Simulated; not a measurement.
# Charge state +2 of V_O (site 1) in LiLaO2 (P2_1/c), part 2 of 2

Aim: the structure, spin and electronic states of V_O (site 1) in LiLaO2 (P2_1/c) with charge +2. The model is a cell of 64 host atoms with 1 O taken out.

Plane-wave PAW DFT, PBEsol; relaxation and single points of a defect supercell at fixed charge in a uniform background.

So far: Set-up; Relaxation, PBEsol.

## (3) Single point

Level of this step: plane-wave PAW DFT, PBEsol; single point of a charged defect supercell on the structure relaxed with PBEsol.

Defect states can disperse in a cell of this size, so the energy is taken again at a 2×2×2 shifted mesh, on the relaxed structure. This run also reports how far each state near the gap is spread.

The sampling is now a 2×2×2 shifted mesh.

Input file qp2.point/input.yaml:

```yaml
crystal:
  checkpoint: "../qp2.relax.run"
  host: checkpoint
total_charge: 2
basis:
  ecutwfc: 420
  xc_grid: 2
hamiltonian:
  xc: pbesol
kpoints:
  mp_grid: { grid: [2, 2, 2], shift: [0.5, 0.5, 0.5] }
scf:
  occupations: { method: fermi_dirac, width: 0.01 }
  max_iter: 100
output:
  forces: true
  eigenvalues: true
  charged_corrections:
    epsilon: [4.5, 4.58, 4.51]
    static_epsilon: [[20.94, 0.0, 1.74], [0.0, 19.87, 0.0], [1.74, 0.0, 23.55]]
    defect_position: [0.416717, 0.315001, 0.528692]
  eigenstates: { localisation: true }
  populations: true
checkpoint:
  read: "../qp2.relax.run"
  write: "../qp2.point.run"
  compress: false
  write_wavefunctions: false
  write_every: 100000
```

Run with:

```console
$ dft run input.yaml --threads 4 --pin off --max-ram 7536MiB --backend cpu --events-out ev --progress --plain --runs-dir out
```

Numbers of over 12 decimals in the logs are rounded to 6 here.

The log of the run:

```text
[...]
crystal.checkpoint: the structure is that of <dir>, a `relax` run, at its step 12: its result, under pbesol at a charge of 2 e; 63 atoms read, 0 with a starting moment; crystal.structure_sha256 for this input is
La: projections on atomic orbitals take those of the free atom [Kr 4d10] 4f0 5s2 5p6 5d1 6s2, of charge +0.00 (hamiltonian.pseudopotentials.projection_atoms); the dataset's partial waves leave at most 1.9e-5 of an orbital's norm unspanned inside its sphere
[...]
Crystal: 63 atoms, lattice volume = 819.245 Å³
Basis set: ecut = 420 eV, 16015 PW (Γ), exchange–correlation on 150×128×150 points (8 copies of the dense FFT grid, shifted against one another)
Bands: 267, of which v1, the nominal top of the filled ones, is band 204 counted from 1 (203 counted from 0)
Symmetry: 1 space group operations
[...]
k-points: 4 of 8 (time reversal used)
[...]
Stability of the state it starts from, as read at its close in the unpolarized treatment: not read negative (Ritz values of 1 − χ₀K, real part plus size of imaginary part, from 1.1 to 1.5, by its mixing steps under no symmetry)
[...]
iter 1 solved again at ethr=1.06e-7 eV; its pass at ethr=3.10e-3 eV (dr2=4.33e-4 eV) is discarded
[...]
SCF iter   6: F=-119334.535097 eV  HF=-119334.535097 eV  |F-HF|=1.50e-8  |Δ(HF+E_count)|=   2.76e-8  Δρ=1.04e-6  dr2=1.86e-8  ethr=2.45e-11  ⟨swp⟩=12.2  Hψ=4881  notcnv=0
SCF 1 converged in 6 iterations: F = -119334.535097 eV  dr2 = 1.86e-8
[...]
SCF converged after 6 iterations
Free energy (F): -119334.535097 eV
[...]
Internal energy: -119334.535097 eV  (E = F + TS)
E sigma→0 (E₀):  -119334.535097 eV
Fermi energy:    10.034885 eV
[...]
--- Forces (eV/Å), atoms counted from 1 ---
  atom   1  Li     0.00494968    -0.00617053     0.01189641
  atom   2  Li     0.00051037    -0.00089466     0.00413113
  [... 4 atoms left out ...]
  atom   7  Li    -0.00391235    -0.00265483    -0.01089309
  [... 4 atoms left out ...]
  atom  12  Li    -0.00111756     0.00170104    -0.00260180
  [... 4 atoms left out ...]
  atom  17  La     0.00012014     0.00081193    -0.00035819
  [... 5 atoms left out ...]
  atom  23  La     0.00752394    -0.00387616     0.01684838
  [... 1 atom left out ...]
  atom  25  La    -0.00684815     0.00389939     0.00647289
  [... 14 atoms left out ...]
  atom  40  O     -0.00205433    -0.01408841    -0.00045894
  [... 1 atom left out ...]
  atom  42  O      0.00776998     0.00382014     0.00524776
  [... 6 atoms left out ...]
  atom  49  O      0.00030660    -0.00070791    -0.00377610
  [... 12 atoms left out ...]
  atom  62  O     -0.00185672     0.00387893    -0.00867470
  [... 1 atom left out ...]
  max |Σ_I F_I| component: 1.63e-5 eV/Å
--- Charged-cell corrections in eV (Makov–Payne, q = +2.000 e, ε = [4.500, 4.580, 4.510] of the electrons, [[20.940, 0.000, 1.740], [0.000, 19.870, 0.000], [1.740, 0.000, 23.550]] with the ions) ---
[...]
F Makov-Payne    = n/a  (the rows are of the electrons' constant alone; dft place-levels tells what screens the charge)
[...]
--- Band table (eV) ---
[...]
[... further k-points left out ...]
--- Löwdin populations: 63 sites ---
  site symbol       q [e]
     0     Li      2.2413
     1     Li      2.2562
  [... 4 atoms left out ...]
     6     Li      2.2581
  [... 4 atoms left out ...]
    11     Li      2.2609
  [... 4 atoms left out ...]
    16     La     10.2041
  [... 5 atoms left out ...]
    22     La     10.2214
  [... 1 atom left out ...]
    24     La     10.2004
  [... 14 atoms left out ...]
    39      O      6.6766
  [... 1 atom left out ...]
    41      O      6.5619
  [... 6 atoms left out ...]
    48      O      6.7219
  [... 12 atoms left out ...]
    61      O      6.7387
  [... 1 atom left out ...]
  spilling = 0.004364 (of n_electrons = 408.000000)
```

It took 63 s on 4 threads of Arm Neoverse V2, shared host; peak memory 4.2 GiB; 4.1 min of CPU time.

In the SCF lines HF is the Harris–Foulkes energy and dr2 the Hartree energy of the density residual, in eV; the loop may stop once dr2 is under the threshold and the program's other checks hold. Hψ counts applications of the Hamiltonian.

Under PBEsol at a 2×2×2 shifted mesh the largest force component on this structure is 0.02 eV/Å.

States next to the filling edge at the first k-point, on the run's own zero (eigenstates.tsv). The participation number counts the atoms that a state is spread over, of 63; bands count from 0.

| spin | band | energy (eV) | occupation | participation | largest share on | share |
| --- | --- | --- | --- | --- | --- | --- |
| both | 198 | 8.259 | 2.00 | 32.4 | O35 | 0.07 |
| both | 199 | 8.318 | 2.00 | 28.8 | O50 | 0.11 |
| both | 200 | 8.333 | 2.00 | 29.0 | O43 | 0.09 |
| both | 201 | 8.390 | 2.00 | 24.7 | O48 | 0.10 |
| both | 202 | 8.449 | 2.00 | 23.0 | O33 | 0.11 |
| both | 203 | 8.493 | 2.00 | 29.4 | O41 | 0.06 |
| both | 204 | 11.513 | 0.00 | 12.0 | Li1 | 0.15 |
| both | 205 | 12.400 | 0.00 | 29.8 | La23 | 0.10 |
| both | 206 | 12.602 | 0.00 | 32.6 | La24 | 0.09 |
| both | 207 | 12.684 | 0.00 | 38.0 | La32 | 0.05 |
| both | 208 | 12.740 | 0.00 | 39.6 | La21 | 0.05 |

Under PBEsol at the first k-point of a 2×2×2 shifted mesh, the highest filled state is spread over 29 of 63 atoms, and the lowest empty one, 3.02 eV above it, is spread over 12 of 63 atoms.

Valence electrons by atom (Löwdin), nearest atoms first, with the excess over far atoms of the same element, which can also hold differences between inequivalent host sites (the log counts sites from 0):

| atom | distance from the centre (Å) | electrons | excess |
| --- | --- | --- | --- |
| Li7 | 2.24 | 2.258 | 0.004 |
| Li1 | 2.52 | 2.241 | -0.013 |
| La23 | 2.59 | 10.221 | 0.034 |
| La17 | 2.67 | 10.204 | 0.016 |
| La25 | 2.69 | 10.200 | 0.013 |
| O40 | 2.82 | 6.677 | -0.007 |
| O42 | 2.83 | 6.562 | -0.122 |
| O49 | 3.00 | 6.722 | 0.038 |

From the caveats of place-levels on the PBEsol run of this state at a 2×2×2 shifted mesh, each cut to its opening words:

- charge +2: it parts from the run that its charge is read beside by 2 carriers, of which the mean alone is read, by its potential at epsilon [4.5, 4.58, 4.51], taken for [...]
- charge +2: the far atoms show a dipole or second moment of the defect's charge, for which the correction takes or leaves out 0.097 eV: further moments aren't read, and [...]
- charge +2: its displacements don't fall off away from the defect: farther atoms stand 0.076 Å off the host's places

## (4) What came out

| Quantity | Value |
| --- | --- |
| charge | +2 |
| total moment | none, the run has no spin polarisation |
| energy gained in the first finished relaxation of this state as set up | 3.19 eV, from the randomly displaced start |
| largest displacement from the ideal sites | 0.98 Å |
| atoms nearest to the centre | Li 2.24, Li 2.52, La 2.59, La 2.67, La 2.69, O 2.82, O 2.83 Å |
| correction by place-levels, image charge and alignment (PBEsol) | 0.18 eV |
| highest filled state at the first k-point | spread over 29 of 63 atoms |
| lowest empty state at the first k-point | 3.02 eV above it, spread over 12 of 63 atoms |

What this shows: At charge +2 the cell relaxes by 3.19 eV from its start (a figure that depends in part on that start) in its first finished relaxation; after the last one (PBEsol) atoms stand up to 0.98 Å from the ideal sites; at the first k-point the highest filled state is spread over 29 of 63 atoms and the lowest empty one lies 3.02 eV above it. place-levels (PBEsol) holds charge +2 at 0 μB, and puts (+2/+1) at 2.10 eV above the valence top, with a gap of 3.74 eV. The energy fell by 3.192 eV from the randomly displaced start; against the sites as typed, Li1 ends farthest off, by 0.98 Å, once the mean shift is taken out. Against a neutral run at the same places, place-levels reads the difference in charge as narrow (1.21 Å where it is widest against the cell, wide from 1.27 Å); the carrier so read can be that of either run. What this leaves open: PBEsol makes the gap too small and tends to spread out bound carriers; spin–orbit coupling, which can matter with heavy atoms, is left out.

[Logs are printed without paths, hosts, clocks, repeated set-up lines and the standing remarks that a program may print on its own settings, such as how far it seeks lower states.]

[Hosts, paths, dates, database ids (printed as entryN), source tags and the programs' standing remarks are cut or masked in the printed files.]

[A defect's name tells the site on which it was built; relaxed atoms can leave that site.]

[For some hosts the program warned that the k-mesh of the response run may be too coarse for force constants and the static dielectric constant; such warnings are not shown here.]
